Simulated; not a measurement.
**H_i (bond centre, by Se) in Al2Se3 (Cc), charge −1**

One charge state (−1) of a hydrogen interstitial in Al2Se3 (Cc), run in a cell of 40 host atoms with 1 H put in.

Program: an electronic-structure code. Level of theory: plane-wave PAW DFT, PBEsol; relaxation and single points of a defect supercell at fixed charge in a uniform background. Results are calculated unless marked as measured.

### Step 1. Set-up

The cell holds 41 atoms: 16 Al, 24 Se and 1 H. Its edges and angles: a = 9.927 Å, b = 10.085 Å, c = 13.456 Å, α = 47.3°, β = 89.6°, γ = 84.5°. It derives from Al2Se3 (space group Cc). Nearest the centre at fractional (0.111, 0.829, 0.402): H41 at 0.00 Å, Al9 at 1.20 Å, Se33 at 1.23 Å, Al13 at 2.94 Å, Se40 at 3.02 Å, Se18 at 3.03 Å, Al1 at 3.04 Å, Se27 at 3.04 Å. The cell carries charge −1.

Screening for the image-charge correction: ε∞ = principal values (6.18, 6.31, 6.52), ε0 = principal values (8.19, 8.81, 12.78), computed on the host (DFPT, PBEsol).

The cell's shortest repeat is 9.9 Å.

### Step 2. Relaxing the atoms, PBEsol

The atoms start from small random displacements. Forces are taken at one point at (¼, ¼, ¼). The cell holds 1 electron more than the neutral one, with a uniform background that keeps it neutral on the whole.

File qm1.relax/input.yaml:

```yaml
crystal:
  lattice:
    - [-3.76985379, 6.70194913, 6.27891966]
    - [7.89843507, 0.0, 6.27018647]
    - [11.66828885, 6.70194913, -0.00873319]
  atoms:
    - { symbol: Al, position: [0.15875802, 0.71339016, 0.24542639] }
    - { symbol: Al, position: [0.15875802, 0.71339016, 0.74542639] }
    - { symbol: Al, position: [0.65875802, 0.21339016, 0.24542639] }
    - { symbol: Al, position: [0.65875802, 0.21339016, 0.74542639] }
    - { symbol: Al, position: [0.00457361, 0.36757457, 0.09124198] }
    - { symbol: Al, position: [0.00457361, 0.36757457, 0.59124198] }
    - { symbol: Al, position: [0.50457361, 0.86757457, 0.09124198] }
    - { symbol: Al, position: [0.50457361, 0.86757457, 0.59124198] }
    - { symbol: Al, position: [0.00906318, 0.8754258, 0.42466552] }
    - { symbol: Al, position: [0.00906318, 0.8754258, 0.92466552] }
    - { symbol: Al, position: [0.50906318, 0.3754258, 0.42466552] }
    - { symbol: Al, position: [0.50906318, 0.3754258, 0.92466552] }
    - { symbol: Al, position: [0.32533448, 0.0591545, 0.24093682] }
    - { symbol: Al, position: [0.32533448, 0.0591545, 0.74093682] }
    - { symbol: Al, position: [0.82533448, 0.5591545, 0.24093682] }
    - { symbol: Al, position: [0.82533448, 0.5591545, 0.74093682] }
    - { symbol: Se, position: [0.04462895, 0.96779484, 0.03949166] }
    - { symbol: Se, position: [0.04462895, 0.96779484, 0.53949166] }
    - { symbol: Se, position: [0.54462895, 0.46779484, 0.03949166] }
    - { symbol: Se, position: [0.54462895, 0.46779484, 0.53949166] }
    - { symbol: Se, position: [0.21050834, 0.30191545, 0.20537105] }
    - { symbol: Se, position: [0.21050834, 0.30191545, 0.70537105] }
    - { symbol: Se, position: [0.71050834, 0.80191545, 0.20537105] }
    - { symbol: Se, position: [0.71050834, 0.80191545, 0.70537105] }
    - { symbol: Se, position: [0.37179351, 0.61335278, 0.20921162] }
    - { symbol: Se, position: [0.37179351, 0.61335278, 0.70921162] }
    - { symbol: Se, position: [0.87179351, 0.11335278, 0.20921162] }
    - { symbol: Se, position: [0.87179351, 0.11335278, 0.70921162] }
    - { symbol: Se, position: [0.04078838, 0.44435791, 0.37820649] }
    - { symbol: Se, position: [0.04078838, 0.44435791, 0.87820649] }
    - { symbol: Se, position: [0.54078838, 0.94435791, 0.37820649] }
    - { symbol: Se, position: [0.54078838, 0.94435791, 0.87820649] }
    - { symbol: Se, position: [0.21747768, 0.77831608, 0.38302616] }
    - { symbol: Se, position: [0.21747768, 0.77831608, 0.88302616] }
    - { symbol: Se, position: [0.71747768, 0.27831608, 0.38302616] }
    - { symbol: Se, position: [0.71747768, 0.27831608, 0.88302616] }
    - { symbol: Se, position: [0.36697384, 0.12881992, 0.03252232] }
    - { symbol: Se, position: [0.36697384, 0.12881992, 0.53252232] }
    - { symbol: Se, position: [0.86697384, 0.62881992, 0.03252232] }
    - { symbol: Se, position: [0.86697384, 0.62881992, 0.53252232] }
  supercell: [1, 1, 1]
  defects:
    - { interstitial: { symbol: H, position: [0.110909, 0.829314, 0.40158] } }
total_charge: -1
basis:
  ecutwfc: 420
  xc_grid: 2
hamiltonian:
  xc: pbesol
kpoints:
  mp_grid: { grid: [1, 1, 1], shift: [0.25, 0.25, 0.25] }
scf:
  occupations: { method: fixed }
  max_iter: 80
output:
  forces: true
  charged_corrections:
    epsilon: [[6.2, 0.0, -0.07], [0.0, 6.31, 0.0], [-0.07, 0.0, 6.5]]
    static_epsilon: [[8.77, 0.0, -1.53], [0.0, 8.81, 0.0], [-1.53, 0.0, 12.2]]
relax:
  f_tol: 0.02
  max_steps: 80
  random_displacement: { seed: 6948 }
checkpoint:
  write: "../qm1.relax.run"
  compress: false
  write_wavefunctions: true
  write_every: 100000
```

Launch:

```sh
$ dft run input.yaml --threads 4 --pin off --max-ram 6594MiB --backend cpu --events-out ev --progress --plain --runs-dir out
```

Numbers of over 12 decimals in the logs are rounded to 6 here.

The log of the run:

```text
[... repeated set-up lines and file paths are left out, and long positions are rounded to six places ...]
Engine: dft, aarch64-unknown-linux-gnu
Pseudopotentials: kind: paw
Pseudopotential: Al, paw, valence charge 3, recommended cutoff 420 eV (normal), Al.paw
Pseudopotential: Se, paw, valence charge 16, recommended cutoff 420 eV (normal), Se.paw
Pseudopotential: H, paw, valence charge 1, recommended cutoff 420 eV (normal), H.paw
Functional definition: PBEsol
  exchange = pbesol_x
  correlation = pbesol_c
Crystal: 41 atoms, lattice volume = 981.585 Å³
Basis set: ecut = 420 eV, 19191 PW (Γ), exchange–correlation on 144×144×180 points (8 copies of the dense FFT grid, shifted against one another)
Bands: 261, of which v1, the nominal top of the filled ones, is band 217 counted from 1 (216 counted from 0)
Symmetry: 1 space group operations
k-points: 1
Non-local potential: Al, projectors of the file, l = 0: 2, l = 1: 2, l = 2: 1
Non-local potential: Se, projectors of the file, l = 0: 2, l = 1: 2, l = 2: 3, l = 3: 1
Non-local potential: H, projectors of the file, l = 0: 2, l = 1: 1
PAW form: soft (Blöchl's): semilocal exchange-correlation on the pseudo side does not see the compensation charge
PAW frozen core: Al, regenerated for the run's functional, and the local potential with it (the file was generated under x = pbe(κ = 0.804, μ = 0.219515), c = pbe(β = 0.066725))
PAW frozen core: Se, regenerated for the run's functional, and the local potential with it (the file was generated under x = pbe(κ = 0.804, μ = 0.219515), c = pbe(β = 0.066725))
PAW one-centre angular grid: Al, 110 points (default); XC on 64 Gauss nodes
PAW one-centre angular grid: Se, 590 points (default); XC on 64 Gauss nodes
PAW one-centre angular grid: H, 110 points (default); XC on 64 Gauss nodes
Initial density: superposition of atomic densities (neutral atoms scaled as one to the charged cell's electrons: chi_scale 0, normalization atom), corrected by the library's trained network
Initial wavefunctions: pseudopotential atomic-orbital guess
Functional: x = pbesol(κ = 0.804, μ = 0.123457), c = pbesol(β = 0.046)
SCF iter   1: F=—  HF=-138606.116276 eV  |F-HF|=—  |Δ(HF+E_count)|=         —  Δρ=1.00e-2  dr2=2.84e0  ethr=1.77e-3  ⟨swp⟩=5.0  Hψ=806  notcnv=0  defer=42
preconditioner: auto → Resta (q_TF=auto, 2.381 Å⁻¹)  ε∞=4.1  [insulator: Δε(μ)=0.563 eV  Ē_g=9.320 eV  n_scr=222 (ndim 8)  ℏωp=16.4 eV  f_vac=0.029  ε∞_Penn≈4.1]
SCF iter   2: F=—  HF=-138605.485963 eV  |F-HF|=—  |Δ(HF+E_count)|=   6.30e-1  Δρ=4.40e-3  dr2=3.22e-1  ethr=6.56e-4  ⟨swp⟩=3.0  Hψ=369  notcnv=0  defer=42
SCF iter   3: F=—  HF=-138605.385041 eV  |F-HF|=—  |Δ(HF+E_count)|=   1.01e-1  Δρ=2.06e-3  dr2=6.51e-2  ethr=7.43e-5  ⟨swp⟩=2.0  Hψ=442  notcnv=0  defer=42
SCF iter   4: F=—  HF=-138605.367613 eV  |F-HF|=—  |Δ(HF+E_count)|=   1.74e-2  Δρ=5.50e-4  dr2=5.70e-3  ethr=1.50e-5  ⟨swp⟩=3.0  Hψ=444  notcnv=0  defer=42
SCF iter   5: F=—  HF=-138605.367691 eV  |F-HF|=—  |Δ(HF+E_count)|=   7.80e-5  Δρ=2.06e-4  dr2=8.54e-4  ethr=1.31e-6  ⟨swp⟩=2.0  Hψ=480  notcnv=0  defer=42
SCF iter   6: F=—  HF=-138605.367742 eV  |F-HF|=—  |Δ(HF+E_count)|=   5.05e-5  Δρ=8.57e-5  dr2=1.21e-4  ethr=1.97e-7  ⟨swp⟩=2.0  Hψ=440  notcnv=0  defer=42
SCF iter   7: F=—  HF=-138605.367775 eV  |F-HF|=—  |Δ(HF+E_count)|=   3.38e-5  Δρ=2.80e-5  dr2=1.09e-5  ethr=2.79e-8  ⟨swp⟩=2.0  Hψ=430  notcnv=0  defer=42
SCF iter   8: F=-138605.367781 eV  HF=-138605.367780 eV  |F-HF|=6.67e-7  |Δ(HF+E_count)|=   4.91e-6  Δρ=8.56e-6  dr2=9.72e-7  ethr=2.30e-9  ⟨swp⟩=4.0  Hψ=916  notcnv=0
SCF 1 converged in 8 iterations: F = -138605.367781 eV  dr2 = 9.72e-7
  greatest PAW one-centre occupation: 1.000 electrons in one spin orbital (limit 2), on the Se atom at site 32 (counted from 0), in its partial waves of l = 2
relax step   1: F+E_penalty+E_count = -138605.36778106 eV  Δ(F+E_penalty+E_count) = +0.000e0 eV  max|allowed force component| = 1.296e1 eV/Å  Δτ_max = 0.0000 Å  (8 SCF iters, dr2 threshold 1.00e-5 eV, accepted)
[... the SCF cycles and remarks between the steps are left out from here to the last step ...]
relax step   2: F+E_penalty+E_count = -138609.77847784 eV  Δ(F+E_penalty+E_count) = -4.411e0 eV  max|allowed force component| = 7.097e0 eV/Å  Δτ_max = 0.1942 Å  (5 SCF iters, dr2 threshold 1.00e-4 eV, accepted)
relax step   3: F+E_penalty+E_count = -138611.73321541 eV  Δ(F+E_penalty+E_count) = -1.955e0 eV  max|allowed force component| = 3.263e0 eV/Å  Δτ_max = 0.1948 Å  (5 SCF iters, dr2 threshold 1.00e-4 eV, accepted)
relax step   4: F+E_penalty+E_count = -138612.51127103 eV  Δ(F+E_penalty+E_count) = -7.781e-1 eV  max|allowed force component| = 1.408e0 eV/Å  Δτ_max = 0.1948 Å  (5 SCF iters, dr2 threshold 1.00e-4 eV, accepted)
relax step   5: F+E_penalty+E_count = -138612.81424438 eV  Δ(F+E_penalty+E_count) = -3.030e-1 eV  max|allowed force component| = 1.221e0 eV/Å  Δτ_max = 0.2000 Å  (5 SCF iters, dr2 threshold 1.00e-4 eV, accepted)
relax step   6: F+E_penalty+E_count = -138613.02651402 eV  Δ(F+E_penalty+E_count) = -2.123e-1 eV  max|allowed force component| = 3.915e-1 eV/Å  Δτ_max = 0.1947 Å  (4 SCF iters, dr2 threshold 1.00e-4 eV, accepted)
relax step   7: F+E_penalty+E_count = -138613.07986244 eV  Δ(F+E_penalty+E_count) = -5.335e-2 eV  max|allowed force component| = 2.157e-1 eV/Å  Δτ_max = 0.1254 Å  (5 SCF iters, dr2 threshold 1.58e-5 eV, accepted)
relax step   8: F+E_penalty+E_count = -138613.09517556 eV  Δ(F+E_penalty+E_count) = -1.531e-2 eV  max|allowed force component| = 2.267e-1 eV/Å  Δτ_max = 0.2000 Å  (6 SCF iters, dr2 threshold 4.78e-6 eV, accepted)
relax step   9: F+E_penalty+E_count = -138613.11951202 eV  Δ(F+E_penalty+E_count) = -2.434e-2 eV  max|allowed force component| = 9.669e-2 eV/Å  Δτ_max = 0.0439 Å  (4 SCF iters, dr2 threshold 1.56e-5 eV, accepted)
relax step  10: F+E_penalty+E_count = -138613.13283531 eV  Δ(F+E_penalty+E_count) = -1.332e-2 eV  max|allowed force component| = 1.265e-1 eV/Å  Δτ_max = 0.0600 Å  (6 SCF iters, dr2 threshold 1.70e-6 eV, accepted)
relax step  11: F+E_penalty+E_count = -138613.19356711 eV  Δ(F+E_penalty+E_count) = -6.073e-2 eV  max|allowed force component| = 2.745e-1 eV/Å  Δτ_max = 0.1955 Å  (6 SCF iters, dr2 threshold 2.91e-6 eV, accepted)
relax step  12: F+E_penalty+E_count = -138613.21558517 eV  Δ(F+E_penalty+E_count) = -2.202e-2 eV  max|allowed force component| = 3.943e-1 eV/Å  Δτ_max = 0.1940 Å  (5 SCF iters, dr2 threshold 7.53e-5 eV, accepted)
relax step  13: F+E_penalty+E_count = -138613.25771240 eV  Δ(F+E_penalty+E_count) = -4.213e-2 eV  max|allowed force component| = 1.094e-1 eV/Å  Δτ_max = 0.0858 Å  (4 SCF iters, dr2 threshold 1.00e-4 eV, accepted)
relax step  14: F+E_penalty+E_count = -138613.25845001 eV  Δ(F+E_penalty+E_count) = -7.376e-4 eV  max|allowed force component| = 1.742e-1 eV/Å  Δτ_max = 0.0623 Å  (6 SCF iters, dr2 threshold 9.21e-7 eV, accepted)
relax step  15: F+E_penalty+E_count = -138613.26801886 eV  Δ(F+E_penalty+E_count) = -9.569e-3 eV  max|allowed force component| = 2.903e-2 eV/Å  Δτ_max = 0.0320 Å  (5 SCF iters, dr2 threshold 2.34e-6 eV, accepted)
SCF iter   1: F=—  HF=-138613.268634 eV  |F-HF|=—  |Δ(HF+E_count)|=         —  Δρ=2.54e-4  dr2=4.98e-4  ethr=1.13e-6  ⟨swp⟩=5.0  Hψ=496  notcnv=0  defer=42
SCF iter   2: F=—  HF=-138613.268550 eV  |F-HF|=—  |Δ(HF+E_count)|=   8.36e-5  Δρ=1.40e-4  dr2=1.56e-4  ethr=1.15e-7  ⟨swp⟩=1.0  Hψ=290  notcnv=0  defer=42
SCF iter   3: F=—  HF=-138613.268509 eV  |F-HF|=—  |Δ(HF+E_count)|=   4.09e-5  Δρ=1.46e-5  dr2=3.61e-6  ethr=3.59e-8  ⟨swp⟩=2.0  Hψ=300  notcnv=0  defer=36
SCF iter   4: F=—  HF=-138613.268777 eV  |F-HF|=—  |Δ(HF+E_count)|=   2.67e-4  Δρ=6.83e-6  dr2=6.36e-7  ethr=8.32e-10  ⟨swp⟩=2.0  Hψ=440  notcnv=0  defer=36
SCF iter   5: F=-138613.268777 eV  HF=-138613.268777 eV  |F-HF|=2.08e-8  |Δ(HF+E_count)|=   1.00e-7  Δρ=2.23e-6  dr2=8.05e-8  ethr=2.30e-11  ⟨swp⟩=2.0  Hψ=922  notcnv=0
SCF 16 converged in 5 iterations: F = -138613.268777 eV  dr2 = 8.05e-8
relax step  16: F+E_penalty+E_count = -138613.26877679 eV  Δ(F+E_penalty+E_count) = -7.579e-4 eV  max|allowed force component| = 1.647e-2 eV/Å  Δτ_max = 0.0100 Å  (5 SCF iters, accepted)
NSCF: frozen V_eff on 1 k-points
the band table was solved once a step of the walk had ended and its energy, with any forces and stress, was formed, with the checks that follow a solve (1024 applications of the Hamiltonian). They found nothing against the state; [...]
SCF converged after 5 iterations
Free energy (F): -138613.268777 eV
Harris-Foulkes:  -138613.268777 eV  (|F-HF|=2.08e-8)
Internal energy: -138613.268777 eV  (E = F + TS)
E sigma→0 (E₀):  -138613.268777 eV
Fermi energy:    5.829014 eV
--- Per-component energies (eV) ---
  E_band       = -9756.466870
  E_kinetic    = 3253.879437
  E_local      = -65140.179752  (includes V_loc(G=0)·N_el)
  E_nonlocal   = -14070.050927
  E_hartree    = 31930.927760
  E_xc         = -3133.070802
  E_vxc        = -2850.506504  (∫ρ·V_xc dr)
  E_paw        = -52093.655480  (= ΣΔE_a)
  E_vpaw       = 5188.550324  (= ΣTr[D̂ρ^β])
  E_aug_tail   = -0.015524  (compensation charges beyond the density's cutoff)
  E_ewald      = -39385.612524
  E_core_change = 24.509035  (= ΣΔE_core)
  E_smearing   = -0.000000  (= −TS)
  E_closure    = 0.000000  (closes the sum)
  E_deformation_potential = -12.211952  (in the stress; not in F)
  Σ components = -138613.268777   (vs F -138613.268777, Δ=0.00e0)
--- Forces (eV/Å), atoms counted from 1 ---
  atom   1  Al    -0.00574627    -0.00057831     0.00149271
  atom   2  Al     0.00732057    -0.00428213     0.00032397
  [... 3 atoms left out ...]
  atom   6  Al     0.00287262    -0.00353120    -0.00242079
  [... 2 atoms left out ...]
  atom   9  Al    -0.00916141     0.00378403    -0.00073175
  [... 3 atoms left out ...]
  atom  13  Al    -0.00793864    -0.00614731     0.00342557
  [... 4 atoms left out ...]
  atom  18  Se     0.00407946    -0.00332899    -0.00071662
  [... 2 atoms left out ...]
  atom  21  Se     0.00032899     0.00156281     0.00504003
  [... 5 atoms left out ...]
  atom  27  Se     0.00332890    -0.00058134    -0.00432118
  [... 5 atoms left out ...]
  atom  33  Se     0.01004623     0.00867242     0.00667126
  [... 6 atoms left out ...]
  atom  40  Se    -0.00301818    -0.00211378     0.00518438
  atom  41  H      0.01646937    -0.00512820    -0.01029174
  max |Σ_I F_I| component: 3.55e-5 eV/Å
--- Charged-cell corrections in eV (Makov–Payne, q = -1.000 e, ε = [[8.770, 0.000, -1.530], [0.000, 8.810, 0.000], [-1.530, 0.000, 12.200]]) ---
  F (periodic)     = -138613.268777  (uncorrected; the corrections below are reported, never added to it)
  E_corr1          = +0.210139  (monopole, q²α_M/2ε̄L, of the cell on which ε is isotropic)
  F Makov-Payne    = -138613.058638  (F + E_corr1; no measured alignment; for a localised charge, not one spread in a band: unchecked)
  no potential alignment in this run, which stands beside a crystal: run the host's input off dft write-host-input, and read the two finished runs by dft place-levels (neither reads a slab, a wire or a sheet, whose cell leaves a vacuum)
--- Band table (eV) ---
  k-point 0: bands = ["-41.5349", "-41.5338", "-41.5169", "-41.5167", [... 253 left out ...] "11.3607", "11.4298", "11.4683", "11.5651"]
--- Relaxed structure (16 steps of the walk, 16 accepted, 0 SCFs on fresh bases) ---
  F+E_penalty+E_count = -138613.26877679 eV   max|allowed force component| = 1.647e-2 eV/Å
  atoms:
    - { symbol: Al, position: [0.177786, 0.695989, 0.238953] }
    - { symbol: Al, position: [0.156889, 0.717636, 0.745137] }
    [... 3 atoms left out ...]
    - { symbol: Al, position: [-0.001823, 0.374263, 0.593127] }
    [... 2 atoms left out ...]
    - { symbol: Al, position: [-0.004626, 0.879989, 0.434685] }
    [... 3 atoms left out ...]
    - { symbol: Al, position: [0.331571, 0.075170, 0.223564] }
    [... 4 atoms left out ...]
    - { symbol: Se, position: [0.024612, 0.968817, 0.554362] }
    [... 2 atoms left out ...]
    - { symbol: Se, position: [0.196708, 0.269902, 0.230371] }
    [... 5 atoms left out ...]
    - { symbol: Se, position: [0.865444, 0.114246, 0.210215] }
    [... 5 atoms left out ...]
    - { symbol: Se, position: [0.326610, 0.764742, 0.332640] }
    [... 6 atoms left out ...]
    - { symbol: Se, position: [0.853632, 0.628723, 0.538270] }
    - { symbol: H, position: [0.123927, 0.811770, 0.404053] }
```

Elapsed: 2.1 min, on 4 threads of Arm Neoverse V2, shared host; peak memory 1.7 GiB; 7.9 min of CPU time.

Step by step:

| step | energy less that of the first step (eV) | largest force component (eV/Å) |
| --- | --- | --- |
| 1 | 0.0000 | 12.9638 |
| 2 | -4.4107 | 7.0974 |
| 3 | -6.3654 | 3.2633 |
| 4 | -7.1435 | 1.4082 |
| 5 | -7.4465 | 1.2209 |
| 6 | -7.6587 | 0.3915 |
| 7 | -7.7121 | 0.2157 |
| 8 | -7.7274 | 0.2267 |
| 9 | -7.7517 | 0.0967 |
| 10 | -7.7651 | 0.1265 |
| 11 | -7.8258 | 0.2745 |
| 12 | -7.8478 | 0.3943 |
| 13 | -7.8899 | 0.1094 |
| 14 | -7.8907 | 0.1742 |
| 15 | -7.9002 | 0.0290 |
| 16 | -7.9010 | 0.0165 |

The atoms that moved most (Å, from the sites as typed, ahead of the random displacement, the mean shift of all atoms taken out):

| atom | dx | dy | dz | length |
| --- | --- | --- | --- | --- |
| Se33 | -1.106 | 0.386 | 0.608 | 1.319 |
| Al7 | 0.493 | 0.099 | -0.354 | 0.615 |
| Se25 | -0.398 | 0.014 | -0.179 | 0.437 |
| Se21 | 0.092 | 0.067 | -0.280 | 0.303 |
| Se32 | 0.272 | 0.069 | -0.098 | 0.297 |
| Al1 | -0.284 | 0.076 | 0.018 | 0.294 |
| Se18 | 0.258 | -0.042 | -0.112 | 0.284 |
| Se37 | -0.003 | -0.168 | 0.183 | 0.248 |

The largest force component ends at 0.0165 eV/Å, within the tolerance of 0.02 eV/Å. The energy fell by 7.90 eV, counted from the randomly displaced start.

Neighbours of H41 at the end:

| atom | distance (Å) |
| --- | --- |
| Al9 | 1.575 |
| Se33 | 2.368 |
| Al13 | 3.071 |
| Al1 | 3.158 |
| Se40 | 3.198 |
| Se27 | 3.237 |
| Se18 | 3.405 |
| Al6 | 3.643 |
| Se21 | 3.645 |

[end of part 1 of 2]

[Logs are printed without paths, hosts, clocks, repeated set-up lines and the standing remarks that a program may print on its own settings, such as how far it seeks lower states.]

[Hosts, paths, dates, database ids (printed as entryN), source tags and the programs' standing remarks are cut or masked in the printed files.]

[A defect's name tells the site on which it was built; relaxed atoms can leave that site.]

[For some hosts the program warned that the k-mesh of the response run may be too coarse for force constants and the static dielectric constant; such warnings are not shown here.]
